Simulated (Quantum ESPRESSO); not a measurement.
# The valence band of TlClO3 as photoemission sees it, part 9 of 19

Wanted: projected DOS of TlClO3, weighted into photoemission and X-ray emission spectra, at several levels of theory.

Quantum ESPRESSO 7.5; DFT, PBEsol, plane waves, ultrasoft GBRV pseudopotentials, scalar-relativistic (the session's first sound run).

So far. Step 5 (The base run: bands): The path shows an indirect gap of 4.20 eV (valence top between Γ and T, conduction bottom at L). The least direct gap is 4.31 eV. Step 6 (With spin–orbit coupling: self-consistent run): The run ends at a pressure of -2.54 GPa, with forces up to 0.35 eV/Å.

## Step 9: With spin–orbit coupling: bands

Level of this step: DFT, PBEsol, plane waves, norm-conserving PseudoDojo pseudopotentials, with spin-orbit coupling (Quantum ESPRESSO).

The bands are solved at chosen points on the fixed potential.

The input, bands.in:

```
&control
  calculation = 'bands'
  prefix = 'pes'
  outdir = './tmp'
  pseudo_dir = './pp'
  verbosity = 'high'
/
&system
  ibrav = 0
  nat = 5
  ntyp = 3
  ecutwfc = 84.0
  ecutrho = 336.0
  occupations = 'smearing'
  nbnd = 66
  smearing = 'fd'
  degauss = 0.00147
  noncolin = .true.
  lspinorb = .true.
/
&electrons
  conv_thr = 3e-08
  mixing_beta = 0.5
  electron_maxstep = 120
  diago_full_acc = .true.
/
ATOMIC_SPECIES
Tl 204.3800 Tl.upf
Cl 35.4500 Cl.upf
O 15.9990 O.upf
CELL_PARAMETERS angstrom
 3.058187764 1.765645529 2.908599315
 -3.058187764 1.765645529 2.908599315
 0.000000000 -3.531291058 2.908599315
ATOMIC_POSITIONS crystal
Tl 0.999344000 0.999344000 0.999344000
Cl 0.511158000 0.511158000 0.511158000
O 0.444228000 0.841042000 0.444228000
O 0.444228000 0.444228000 0.841042000
O 0.841042000 0.444228000 0.444228000
K_POINTS crystal
87
 0.00000000 0.00000000 0.00000000 1
 0.04166667 0.04166667 0.04166667 1
 0.08333333 0.08333333 0.08333333 1
 0.12500000 0.12500000 0.12500000 1
 0.16666667 0.16666667 0.16666667 1
 0.20833333 0.20833333 0.20833333 1
 ! [... 79 more points ...]
 0.04166667 0.00000000 0.04166667 1
 0.00000000 0.00000000 0.00000000 1
```

On the command line:

```bash
$ OMP_NUM_THREADS=1 mpirun -n 4 pw.x -nk 4 -in bands.in > bands.out
```

The log of the run:

```text
[banner, memory and clock lines left out]
Program PWSCF v.7.5 starts

          URL

     Atomic positions and unit cell read from directory:
     ./tmp/pes.save/

     Message from routine setup:
     using ibrav=0 with symmetry is DISCOURAGED, use correct ibrav instead

     G-vector sticks info

     bravais-lattice index     =            0
     lattice parameter (alat)  =       8.6454  a.u.
     unit-cell volume          =     635.9155 (a.u.)^3
     number of atoms/cell      =            5
     number of atomic types    =            3
     number of electrons       =        38.00
     number of Kohn-Sham states=           66
     kinetic-energy cutoff     =      84.0000  Ry
     charge density cutoff     =     336.0000  Ry
     Exchange-correlation= PBESOL
                           (   1   4  10   8   0   0   0)
     Non magnetic calculation with spin-orbit

     celldm(1)=   8.645361  celldm(2)=   0.000000  celldm(3)=   0.000000
     celldm(4)=   0.000000  celldm(5)=   0.000000  celldm(6)=   0.000000

     crystal axes: (cart. coord. in units of alat)
               a(1) = (   0.668467   0.385940   0.635769 )
               a(2) = (  -0.668467   0.385940   0.635769 )
               a(3) = (   0.000000  -0.771879   0.635769 )

     reciprocal axes: (cart. coord. in units 2 pi/alat)
               b(1) = (  0.747980  0.431847  0.524299 )
               b(2) = ( -0.747980  0.431847  0.524299 )
               b(3) = (  0.000000 -0.863693  0.524299 )

     PseudoPot. # 1 for Tl read from file:
     ./pp/Tl.upf
     Pseudo is Norm-conserving + core correction, Zval = 13.0
     Generated using ONCVPSP code by D. R. Hamann
     Using radial grid of 2130 points, 10 beta functions with:
                l(1) =   0
                l(2) =   0
                l(3) =   1
                l(4) =   1
                l(5) =   1
                l(6) =   1
                l(7) =   2
                l(8) =   2
                l(9) =   2
               l(10) =   2

     PseudoPot. # 2 for Cl read from file:
     ./pp/Cl.upf
     Pseudo is Norm-conserving + core correction, Zval =  7.0
     Generated using ONCVPSP code by D. R. Hamann
     Using radial grid of 1028 points, 10 beta functions with:
                l(1) =   0
                l(2) =   0
                l(3) =   1
                l(4) =   1
                l(5) =   1
                l(6) =   1
[...]
PseudoPot. # 3 for O  read from file:
     ./pp/O.upf
     Pseudo is Norm-conserving + core correction, Zval =  6.0
     Generated using ONCVPSP code by D. R. Hamann
     Using radial grid of  936 points,  8 beta functions with:
                l(1) =   0
                l(2) =   0
                l(3) =   1
                l(4) =   1
                l(5) =   1
                l(6) =   1
                l(7) =   2
                l(8) =   2

     atomic species   valence    mass     pseudopotential
     Tl               13.00   204.38000     Tl( 1.00)
     Cl                7.00    35.45000     Cl( 1.00)
     O                 6.00    15.99900     O ( 1.00)

      6 Sym. Ops. (no inversion) found

                                    s                        frac. trans.

      isym =  1     identity

 cryst.   s( 1) = (     1          0          0      )
                  (     0          1          0      )
                  (     0          0          1      )

 cart.    s( 1) = (  1.0000000  0.0000000  0.0000000 )
                  (  0.0000000  1.0000000 -0.0000000 )
                  (  0.0000000 -0.0000000  1.0000000 )

      isym =  2     120 deg rotation - cryst. axis [0,0,1]

 cryst.   s( 2) = (     0          1          0      )
                  (     0          0          1      )
                  (     1          0          0      )

 cart.    s( 2) = ( -0.5000000 -0.8660254  0.0000000 )
                  (  0.8660254 -0.5000000  0.0000000 )
                  (  0.0000000  0.0000000  1.0000000 )

      isym =  3     120 deg rotation - cryst. axis [0,0,-1]

 cryst.   s( 3) = (     0          0          1      )
                  (     1          0          0      )
                  (     0          1          0      )

 cart.    s( 3) = ( -0.5000000  0.8660254 -0.0000000 )
                  ( -0.8660254 -0.5000000  0.0000000 )
                  ( -0.0000000 -0.0000000  1.0000000 )

      isym =  4     inv. 180 deg rotation - cart. axis [1,0,0]

 cryst.   s( 4) = (     0          1          0      )
                  (     1          0          0      )
                  (     0          0          1      )

 cart.    s( 4) = ( -1.0000000  0.0000000  0.0000000 )
                  ( -0.0000000  1.0000000 -0.0000000 )
                  ( -0.0000000 -0.0000000  1.0000000 )

      isym =  5     inv. 180 deg rotation - cryst. axis [0,1,0]

 cryst.   s( 5) = (     1          0          0      )
                  (     0          0          1      )
                  (     0          1          0      )

 cart.    s( 5) = (  0.5000000  0.8660254 -0.0000000 )
                  (  0.8660254 -0.5000000  0.0000000 )
                  (  0.0000000 -0.0000000  1.0000000 )

      isym =  6     inv. 180 deg rotation - cryst. axis [1,1,0]

 cryst.   s( 6) = (     0          0          1      )
                  (     0          1          0      )
                  (     1          0          0      )

 cart.    s( 6) = (  0.5000000 -0.8660254  0.0000000 )
                  ( -0.8660254 -0.5000000  0.0000000 )
                  ( -0.0000000  0.0000000  1.0000000 )

   Cartesian axes

     site n.     atom                  positions (alat units)
         1        Tl     tau(   1) = (   0.0000000  -0.0000000   1.9060570  )
         2        Cl     tau(   2) = (   0.0000000   0.0000000   0.9749359  )
         3        O      tau(   3) = (  -0.2652570   0.1531462   1.0995619  )
         4        O      tau(   4) = (   0.0000000  -0.3062924   1.0995619  )
         5        O      tau(   5) = (   0.2652570   0.1531462   1.0995619  )

   Crystallographic axes

     site n.     atom                  positions (cryst. coord.)
         1        Tl     tau(   1) = (  0.9993440  0.9993440  0.9993440  )
         2        Cl     tau(   2) = (  0.5111580  0.5111580  0.5111580  )
         3        O      tau(   3) = (  0.4442280  0.8410420  0.4442280  )
         4        O      tau(   4) = (  0.4442280  0.4442280  0.8410420  )
         5        O      tau(   5) = (  0.8410420  0.4442280  0.4442280  )

     number of k points=    87  Fermi-Dirac smearing, width (Ry)=  0.0015
                       cart. coord. in units 2pi/alat
        k(    1) = (   0.0000000   0.0000000   0.0000000), wk =   0.0114943
        k(    2) = (   0.0000000   0.0000000   0.0655374), wk =   0.0114943
[...]
k(   86) = (   0.0416667   0.0000000   0.0416667), wk =   0.0114943
        k(   87) = (   0.0000000   0.0000000   0.0000000), wk =   0.0114943

     Dense  grid:    66147 G-vectors     FFT dimensions: (  54,  54,  54)

     Dynamical RAM for                 wfc:      16.65 MB

     Dynamical RAM for     wfc (w. buffer):      16.65 MB

     Dynamical RAM for           str. fact:       3.03 MB

     Dynamical RAM for           local pot:       0.00 MB

     Dynamical RAM for          nlocal pot:      17.66 MB

     Dynamical RAM for                qrad:      11.56 MB

     Dynamical RAM for          rho,v,vnew:      26.53 MB

     Dynamical RAM for           G-vectors:       4.29 MB

     Dynamical RAM for          h,s,v(r/c):       0.80 MB

     Dynamical RAM for          <psi|beta>:       0.28 MB

     Dynamical RAM for                 psi:      33.30 MB

     Dynamical RAM for                hpsi:      33.30 MB

     Dynamical RAM for      wfcinit/wfcrot:      25.08 MB

     The potential is recalculated from file :
     ./tmp/pes.save/charge-density

     Starting wfcs are   50 randomized atomic wfcs +   16 random wfcs

     Band Structure Calculation
     Davidson diagonalization with overlap

     Computing kpt #:     1  of    22 on this pool

     Computing kpt #:     2  of    22 on this pool

     Computing kpt #:     3  of    22 on this pool

     Computing kpt #:     4  of    22 on this pool

     Computing kpt #:     5  of    22 on this pool

     Computing kpt #:     6  of    22 on this pool

     Computing kpt #:     7  of    22 on this pool

     Computing kpt #:     8  of    22 on this pool

     Computing kpt #:     9  of    22 on this pool

     Computing kpt #:    10  of    22 on this pool

     Computing kpt #:    11  of    22 on this pool

     Computing kpt #:    12  of    22 on this pool

     Computing kpt #:    13  of    22 on this pool

     Computing kpt #:    14  of    22 on this pool

     Computing kpt #:    15  of    22 on this pool

     Computing kpt #:    16  of    22 on this pool

     Computing kpt #:    17  of    22 on this pool

     Computing kpt #:    18  of    22 on this pool

     Computing kpt #:    19  of    22 on this pool

     Computing kpt #:    20  of    22 on this pool

     Computing kpt #:    21  of    22 on this pool

     Computing kpt #:    22  of    22 on this pool

     ethr =  7.89E-11,  avg # of iterations = 57.5

     End of band structure calculation

          k = 0.0000 0.0000 0.0000 (  8273 PWs)   bands (ev):

   -20.8959 -20.8959 -15.7447 -15.7447 -15.7281 -15.7281  -7.5429  -7.5429
    -7.1419  -7.1419  -7.1181  -7.1181  -4.9840  -4.9840  -4.9646  -4.9646
    -4.9122  -4.9122  -3.9599  -3.9599  -3.5894  -3.5894  -3.5575  -3.5575
     0.2502   0.2502   0.6061   0.6061   0.6277   0.6277   1.4734   1.4734
     1.4959   1.4959   2.5424   2.5424   2.5776   2.5776   8.0474   8.0474
     9.1976   9.1976   9.4892   9.4892  10.0699  10.0699  10.6102  10.6102
    11.1222  11.1222  13.2698  13.2698  13.2739  13.2739  13.7955  13.7955
    16.2186  16.2186  16.3051  16.3051  16.9296  16.9296  17.7419  17.7419
    18.8407  18.8407

          k = 0.0000 0.0000 0.0655 (  8260 PWs)   bands (ev):

   -20.8947 -20.8947 -15.7459 -15.7459 -15.7293 -15.7292  -7.5519  -7.5519
    -7.1413  -7.1413  -7.1183  -7.1173  -4.9830  -4.9823  -4.9639  -4.9639
    -4.9126  -4.9126  -3.9517  -3.9517  -3.5835  -3.5835  -3.5536  -3.5502
     0.2553   0.2553   0.5969   0.5969   0.6177   0.6194   1.4800   1.4800
     1.5021   1.5029   2.5549   2.5549   2.5810   2.5810   8.0173   8.0173
     9.1617   9.1617   9.4479   9.4504  10.0480  10.0480  10.5722  10.5732
    11.0703  11.0703  13.3492  13.3492  13.3591  13.3652  13.8894  13.8894
    16.2471  16.2471  16.3372  16.3410  16.7085  16.7085  17.7472  17.7472
    18.7878  18.7878

          k =-0.0000-0.0000 0.1311 (  8275 PWs)   bands (ev):

[...]
18.6541  18.6541

          k = 0.0000 0.0000 0.1966 (  8245 PWs)   bands (ev):

[...]
18.4873  18.4873

          k = 0.0000 0.0000 0.2621 (  8260 PWs)   bands (ev):

[...]
18.3970  18.4494

          k = 0.0000 0.0000 0.3277 (  8254 PWs)   bands (ev):

[...]
18.3304  18.3936

          k = 0.0000 0.0000 0.3932 (  8254 PWs)   bands (ev):

[...]
18.4310  18.4800

          k = 0.0000 0.0000 0.4588 (  8269 PWs)   bands (ev):

[...]
18.5216  18.5216

          k = 0.0000-0.0000 0.5243 (  8254 PWs)   bands (ev):

[...]
18.8212  18.8212

          k = 0.0000 0.0000 0.5898 (  8263 PWs)   bands (ev):

[...]
19.1722  19.1722

          k = 0.0000-0.0000 0.6554 (  8281 PWs)   bands (ev):

[...]
19.5430  19.5430

          k =-0.0000 0.0000 0.7209 (  8281 PWs)   bands (ev):

[...]
19.8884  19.8884

          k = 0.0000 0.0000 0.7864 (  8260 PWs)   bands (ev):

[...]
20.0546  20.0546

          k = 0.0109 0.0000 0.7864 (  8266 PWs)   bands (ev):

[...]
20.0333  20.0699

          k = 0.0219 0.0000 0.7864 (  8262 PWs)   bands (ev):

[...]
20.0058  20.0793

          k = 0.0328 0.0000 0.7864 (  8254 PWs)   bands (ev):

[...]
19.9720  20.0833

          k = 0.0437 0.0000 0.7864 (  8262 PWs)   bands (ev):

[...]
k = 0.0546 0.0000 0.7864 (  8266 PWs)   bands (ev):

[...]
k = 0.0656 0.0000 0.7864 (  8272 PWs)   bands (ev):

[...]
k = 0.0765 0.0000 0.7864 (  8270 PWs)   bands (ev):

[...]
k = 0.1202-0.0000 0.7864 (  8246 PWs)   bands (ev):

[...]
k = 0.6824-0.3183 0.2621 (  8246 PWs)   bands (ev):

[...]
k = 0.6567-0.2738 0.2621 (  8244 PWs)   bands (ev):

[...]
k = 0.6310-0.2292 0.2621 (  8252 PWs)   bands (ev):

[...]
k = 0.6053-0.1847 0.2621 (  8260 PWs)   bands (ev):

[...]
k = 0.5796-0.1402 0.2621 (  8262 PWs)   bands (ev):

[...]
k = 0.5539-0.0957 0.2621 (  8276 PWs)   bands (ev):

[...]
k = 0.5282-0.0512 0.2621 (  8288 PWs)   bands (ev):

[...]
k = 0.5025-0.0067 0.2621 (  8298 PWs)   bands (ev):

[...]
k = 0.2182 0.1260 0.1529 (  8281 PWs)   bands (ev):

[...]
k = 0.1870 0.1080 0.1311 (  8274 PWs)   bands (ev):

[...]
18.6913  18.7268

          k = 0.1558 0.0900 0.1092 (  8272 PWs)   bands (ev):

[...]
18.6948  18.7304

          k = 0.1247 0.0720 0.0874 (  8261 PWs)   bands (ev):

[...]
18.7212  18.7580

          k = 0.0935 0.0540 0.0655 (  8269 PWs)   bands (ev):

[...]
18.7626  18.8024

          k = 0.0623 0.0360 0.0437 (  8275 PWs)   bands (ev):

[...]
18.8011  18.8461

          k = 0.0312 0.0180 0.0218 (  8277 PWs)   bands (ev):

[...]
18.8226  18.8599

          k = 0.0000 0.0000 0.0000 (  8273 PWs)   bands (ev):

[...]
18.8407  18.8407

          k = 0.0569-0.0000-0.0000 (  8279 PWs)   bands (ev):

   -20.8951 -20.8951 -15.7458 -15.7457 -15.7291 -15.7290  -7.5435  -7.5434
    -7.1421  -7.1410  -7.1178  -7.1176  -4.9837  -4.9833  -4.9668  -4.9597
    -4.9135  -4.9126  -3.9749  -3.9600  -3.5889  -3.5759  -3.5464  -3.5396
     0.1321   0.1382   0.6088   0.6099   0.6916   0.6953   1.4836   1.4868
     1.5286   1.5349   2.5444   2.5457   2.5747   2.5753   8.0360   8.0496
     9.1721   9.2124   9.4763   9.4806  10.0479  10.0487  10.5499  10.5599
    11.0401  11.1673  13.3130  13.3175  13.3497  13.3590  13.8262  13.8952
    16.0666  16.1484  16.2428  16.2634  16.9059  16.9322  17.8231  17.8332
    18.8306  18.8912

          k = 0.1137-0.0000-0.0000 (  8271 PWs)   bands (ev):

[... further rows ...]
```

The job ended after 7.9 min (4 MPI ranks of Arm Neoverse V2, shared host; 31 min of CPU time).

Numbers from this step:

```
gap on the path              : 3.882 eV
least direct gap on the path : 3.889 eV
valence top on path          : 0.0084 eV
```

Electronic bands along the path, in eV, zero at the valence-band maximum; v1 is the highest filled band, c1 the lowest empty one:

```
     point     v4     v3     v2     v1    c1    c2    c3    c4
         Γ  -0.49  -0.49  -0.46  -0.46  5.01  5.01  6.16  6.16
   halfway  -0.36  -0.36  -0.14  -0.14  4.26  4.26  5.25  5.25
         T  -0.26  -0.26   0.00   0.00  3.90  3.90  4.62  4.62
   halfway  -0.27  -0.27  -0.01   0.00  3.90  3.95  4.64  4.68
        H2  -0.30  -0.29  -0.02  -0.01  3.97  4.07  4.72  4.80
jump to H0  -0.30  -0.29  -0.02  -0.01  3.97  4.07  4.72  4.80
   halfway  -0.49  -0.48  -0.25  -0.23  4.46  4.54  5.40  5.51
         L  -0.50  -0.50  -0.22  -0.22  3.96  3.96  5.82  5.82
   halfway  -0.48  -0.48  -0.40  -0.40  4.62  4.64  5.92  6.04
         Γ  -0.49  -0.49  -0.46  -0.46  5.01  5.01  6.16  6.16
   halfway  -0.51  -0.50  -0.38  -0.37  4.64  4.74  5.70  5.71
        S0  -0.45  -0.45  -0.19  -0.19  4.45  4.49  5.34  5.35
jump to S2  -0.45  -0.45  -0.19  -0.19  4.45  4.49  5.34  5.35
   halfway  -0.45  -0.45  -0.19  -0.19  4.46  4.47  5.34  5.35
         F  -0.45  -0.45  -0.19  -0.19  4.46  4.46  5.34  5.34
   halfway  -0.45  -0.45  -0.28  -0.27  4.56  4.59  5.67  5.68
         Γ  -0.49  -0.49  -0.46  -0.46  5.01  5.01  6.16  6.16
```

Side by side:

```
                         quantity  this run  base run  difference
             gap on the path (eV)    3.8821    4.1956      -0.313
least direct gap on the path (eV)    3.8895    4.3061      -0.417
```

The two runs differ clearly in the least direct gap on the path: 3.89 eV against 4.31 eV.

(Continued in part 10 of 19.)

[Logs are printed without paths, hosts, clocks, repeated set-up lines and the standing remarks that a program may print on its own settings, such as how far it seeks lower states.]

[Hosts, paths, dates, database ids (printed as entryN), source tags and the programs' standing remarks are cut or masked in the printed files.]

[Maps of the electrostatic potential energy from the unnamed code leave out the sawtooth potential of an applied field or a dipole correction, so their vacuum need not be flat; work functions include it.]

[Peak lists hold at most the 14 tallest peaks of each spectrum; further lines can be left out.]
